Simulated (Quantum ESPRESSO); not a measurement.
# Bands by layer and vacuum level of the (001) face of hcp Ru (4-atom slab), part 4 of 4

Wanted: the bands by layer, the work function or ionisation potential, and valence spectra of the (001) face of hcp Ru (4-atom slab).

From the literature, measured:
- Core-level shift, Ru 3d5/2 SCLS, clean surface, second layer S2 against bulk, fit strategy (ii): 127 meV (high-resolution synchrotron XPS; clean single crystal in UHV, below 130 K). “Surface Core Level Shifts of Clean and Oxygen Covered Ru(0001)”, 2001, arxiv:cond-mat/0102350.
- Band energy, upward dispersing band B around Gamma relative to Fermi level: -6 eV (ARPES, 40 eV photons; clean single-crystal surface; 300 K; Rounded band position; surface has residual carbon contamination). “Electronic band structure of ultimately thin silicon oxide on Ru(0001)”, 2019, arxiv:1902.04514.
- Core-level shift, Ru 3d5/2 first-layer atoms (RuS1) relative to bulk: -390 meV (high-resolution XPS; clean Ru(0001) single crystal; 300 K). “Photoemission Investigation of Oxygen Intercalated Epitaxial Graphene on Ru(0001)”, 2018, arxiv:1802.00075.

Quantum ESPRESSO 7.5; DFT, PBEsol, plane waves, ultrasoft GBRV pseudopotentials, scalar-relativistic.

So far, work function, upper face (eV): step 4 (planar potential and vacuum level) 5.15.

### 5. Bands by layer (continued)

A(k,E), middle over k along the path and E. Zero: Fermi level.

Ten even steps from '_' (0.03 eV⁻¹) to '@' (4.04 eV⁻¹), each cell a mean:
```
++--::::::--::....::::--==--::::::::..::==++======++======++
----........::::..................__..::==--........::------
__..::::............::::..::::..__..::==--..........________
______..::::::......::::..::::::::::::--::............______
..........::::::::::................--::..__________........
....________..::::..::::----::::::::--..____................
::::::______..::--::............::--::....::::::::::::::::::
__..::----::--======--::::::::====----::----..............__
__....::--::::--================++==::--::..______........__
::........::....--**##**##**##**----====::::..........__..::
::::::::::::::--::--**@@@@@@##--::::........::::::::::::::::
....::::::..::::--====::..::--++--::....__________..::--....
==--::::::--::::--::__________..----::..................--==
++++==::::::--==::______________..::::::....______..::--==++
++======++++==::..________________........::::::::::::::==++
..::------==----....____________..........__________..--::..
::::::------::..::....______....::------::..______..==--::::
____________....__::..........::....::--++==----==**==..____
______________....__::::::::::__..::......--==++==..________
________________....____....____::__________________________
__________________....______..::____________________________
____________________..::::::..______________________________
```
Columns: k along the path (Å⁻¹) from 0 to 3.66; rows upwards: E (eV) from -7.7 to 1.29.

Peaks of A(k,E) at the labelled points: for each region the eleven nearest the zero at most, each over 6 % of that point's highest, and the highest may be left out; weight and spread sum the levels within three half widths or 0.3 eV, so near peaks share levels. Peaks of the spectral function, the first 40 of 73 rows:

```tsv
point	weight on	E (eV)	A (1/eV)	weight near the peak	rms spread of levels (eV)
K	total	-5.5	2.427	1	0
K	total	-4.68	5.911	3	0.067
K	total	-4.04	6.748	3	0.021
K	total	-2.78	5.004	3	0.212
K	total	-2.18	7.629	4	0.073
K	total	-1.2	2.521	1	0
K	total	-0.52	2.45	1	0
K	total	0.72	5.78	3	0.076
K	total	1.16	5.049	3	0.152
K	top	-5.5	0.562	0.227	0
K	top	-4.66	1.534	0.813	0.071
K	top	-4.04	1.489	0.636	0.018
K	top	-2.78	1.488	0.998	0.224
K	top	-2.18	3.626	1.931	0.071
K	top	-1.2	0.444	0.138	0
K	top	-0.52	0.72	0.295	0
K	top	0.72	2.001	1.041	0.072
K	top	1.16	1.071	0.652	0.16
K	middle	-5.5	1.303	0.546	0
K	middle	-4.7	2.882	1.374	0.057
K	middle	-4.02	3.784	1.727	0.022
K	middle	-2.78	2.028	1.003	0.139
K	middle	-1.18	1.633	0.725	0
K	middle	-0.52	1.01	0.409	0
K	middle	0.84	1.915	2.166	0.207
K	middle	1.18	2.925	1.695	0.142
Γ	total	-6.46	2.594	2	0.186
Γ	total	-6.1	2.867	3	0.284
Γ	total	-5.8	2.675	2	0.162
Γ	total	-2.88	7.88	6	0.201
Γ	total	-2.22	9.269	7	0.231
Γ	total	-1.8	3.668	5	0.177
Γ	total	-0.92	4.675	2	0
Γ	total	0.12	6.682	3	0.011
Γ	total	1.12	6.525	4	0.088
Γ	top	-6.44	0.57	0.61	0.169
Γ	top	-6.1	1.136	1.004	0.249
Γ	top	-5.8	1.038	0.826	0.162
Γ	top	-2.82	1.406	1.135	0.203
Γ	top	-2.22	3.479	2.544	0.223
```

States with weight above 0.08 nearest the zero at K of the zone, within the window kept, -7.7 to 1.3 eV (levels that the program groups as degenerate share a row):

```tsv
E (eV)	weight, total	weight, top	weight, middle
-4.00	1.00	0.13	0.73
-2.78	2.00	0.55	0.90
-2.33	1.00	0.45	0.11
-2.19	2.00	1.00	0.01
-2.13	1.00	0.49	0.03
-1.19	1.00	0.14	0.72
-0.52	1.00	0.29	0.41
0.69	2.00	0.76	0.47
0.86	1.00	0.28	0.45
1.18	2.00	0.38	1.25
```

States with weight above 0.08 nearest the zero at Γ of the zone, within the window kept, -7.7 to 1.3 eV (levels that the program groups as degenerate share a row):

```tsv
E (eV)	weight, total	weight, top	weight, middle
-2.54	1.00	0.18	0.64
-2.46	1.00	0.41	0.17
-2.25	2.00	0.94	0.13
-2.15	2.00	0.61	0.78
-1.77	1.00	0.40	0.20
-0.91	2.00	0.60	0.80
0.11	2.00	0.70	0.60
0.13	1.00	0.46	0.09
1.05	2.00	0.72	0.57
1.23	2.00	0.53	0.94
```

States with weight above 0.08 nearest the zero at M of the zone, within the window kept, -7.7 to 1.3 eV (levels that the program groups as degenerate share a row):

```tsv
E (eV)	weight, total	weight, top	weight, middle
-4.67	1.00	0.24	0.51
-3.83	1.00	0.33	0.35
-2.92	1.00	0.21	0.57
-2.58	1.00	0.37	0.26
-1.74	1.00	0.37	0.25
-1.37	1.00	0.24	0.52
-1.08	1.00	0.35	0.30
0.15	1.00	0.36	0.28
0.17	1.00	0.37	0.26
1.08	1.00	0.35	0.30
```

### 6. What came out

- work function: 5.15 eV

In words: The Fermi level of the (001) face of hcp Ru (4-atom slab) lies 5.15 eV below the vacuum. No difference from the measured values is worked out, since they weren't matched one to one with these outputs. Small or evenly spaced maxima in the DOS and spectra can be ripples of the k-mesh or the slab's few quantum-well levels. The slab's own atoms span 6.2 Å, so bulk bands appear as a few quantum-well levels, and states of the two faces can mix.

Measured cost of this study's runs, whether or not they are used above (PBEsol, Ru, 4 atoms, cutoff 544.2 eV), on shared hosts:

| program | run | k-mesh | hardware | wall time |
| --- | --- | --- | --- | --- |
| Quantum ESPRESSO's pw.x | relaxation of atoms | 12×12×1 | 4 MPI ranks of Intel Xeon Platinum 8488C (Sapphire Rapids) | 91 s |
| Quantum ESPRESSO's pw.x | SCF | 18×18×1 | 4 MPI ranks of Intel Xeon Platinum 8488C (Sapphire Rapids) | 32 s |
| Quantum ESPRESSO's pp.x and average.x | post-processing | 18×18×1 | 1 thread of Intel Xeon Platinum 8488C (Sapphire Rapids) | 3 s |
| Quantum ESPRESSO's pw.x | bands at fixed density | – | 4 MPI ranks of Intel Xeon Platinum 8488C (Sapphire Rapids) | 19 s |

Each time is that of one step. Some steps read the files of earlier runs, which need not all be listed here.

[Logs are printed without paths, hosts, clocks, repeated set-up lines and the standing remarks that a program may print on its own settings, such as how far it seeks lower states.]

[Hosts, paths, dates, database ids (printed as entryN), source tags and the programs' standing remarks are cut or masked in the printed files.]

[Maps of the electrostatic potential energy from the unnamed code leave out the sawtooth potential of an applied field or a dipole correction, so their vacuum need not be flat; work functions include it.]
